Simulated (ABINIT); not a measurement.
Planning a run of ABINIT 10.8.3 on AgCl (Pm-3m). The input:

```
acell 3*1.0 Angstrom
rprim 
  3.433973000000 0.000000000000 0.000000000000
  0.000000000000 3.433973000000 0.000000000000
  0.000000000000 0.000000000000 3.433973000000
ntypat 2
znucl 47 17
natom 2
typat 1 2
xred 
  0.000000000000 0.000000000000 0.000000000000
  0.500000000000 0.500000000000 0.500000000000
pp_dirpath "pseudos"
pseudos "Ag.upf, Cl.upf"
ecut 39
ngkpt 4 4 4
nshiftk 1
shiftk 0 0 0
kptopt 1
chksymbreak 0
istwfk *1
occopt 1
irdwfk 1
optdriver 4
nband 43
gwcalctyp 28
ecutsigx 39
symsigma 0
nkptgw 10
kptgw 
  0.0000000000 0.0000000000 0.0000000000
  0.2500000000 0.0000000000 0.0000000000
  0.5000000000 0.0000000000 0.0000000000
  0.2500000000 0.2500000000 0.0000000000
  0.5000000000 0.2500000000 0.0000000000
  0.5000000000 0.5000000000 0.0000000000
  0.2500000000 0.2500000000 0.2500000000
  0.5000000000 0.2500000000 0.2500000000
  0.5000000000 0.5000000000 0.2500000000
  0.5000000000 0.5000000000 0.5000000000
bdgw 
  6 32
  6 32
  6 32
  6 32
  6 32
  6 32
  6 32
  6 32
  6 32
  6 32
ecuteps 4
irdscr 1
ppmodel 1
irdqps 1
rhoqpmix 0.3
indata_prefix "in"
outdata_prefix "out"
tmpdata_prefix "tmp"
```

```sh
OMP_NUM_THREADS=1 mpirun -n 4 abinit run.abi > log
```

Question: How long will it take on 4 MPI ranks of Arm Neoverse V2, shared host, and how much memory?

It took 99 s; on shared hardware allow 50 s to 3.3 min. Peak host memory was 1.8 GiB.

[Paths, hosts, dates, memory and timing lines, banners, echoed tables and standing remarks are left out of the program output.]

[Logs are printed without paths, hosts, clocks, repeated set-up lines and the standing remarks that a program may print on its own settings, such as how far it seeks lower states.]

[Runs of the session that timed out or met a known fault of the program may be left out.]

[Hosts, paths, dates, database ids (printed as entryN), source tags and the programs' standing remarks are cut or masked in the printed files.]

[G0W0 gaps are taken among the corrected bands and points alone; a level outside them can change the order at an edge.]

[Where the unnamed code stands beside ABINIT at settings called matched, ABINIT's density can come from a denser mesh and the files from another edition; pairs whose starting gaps differed by over 0.03 eV were left out, so agreement reads better than it is.]
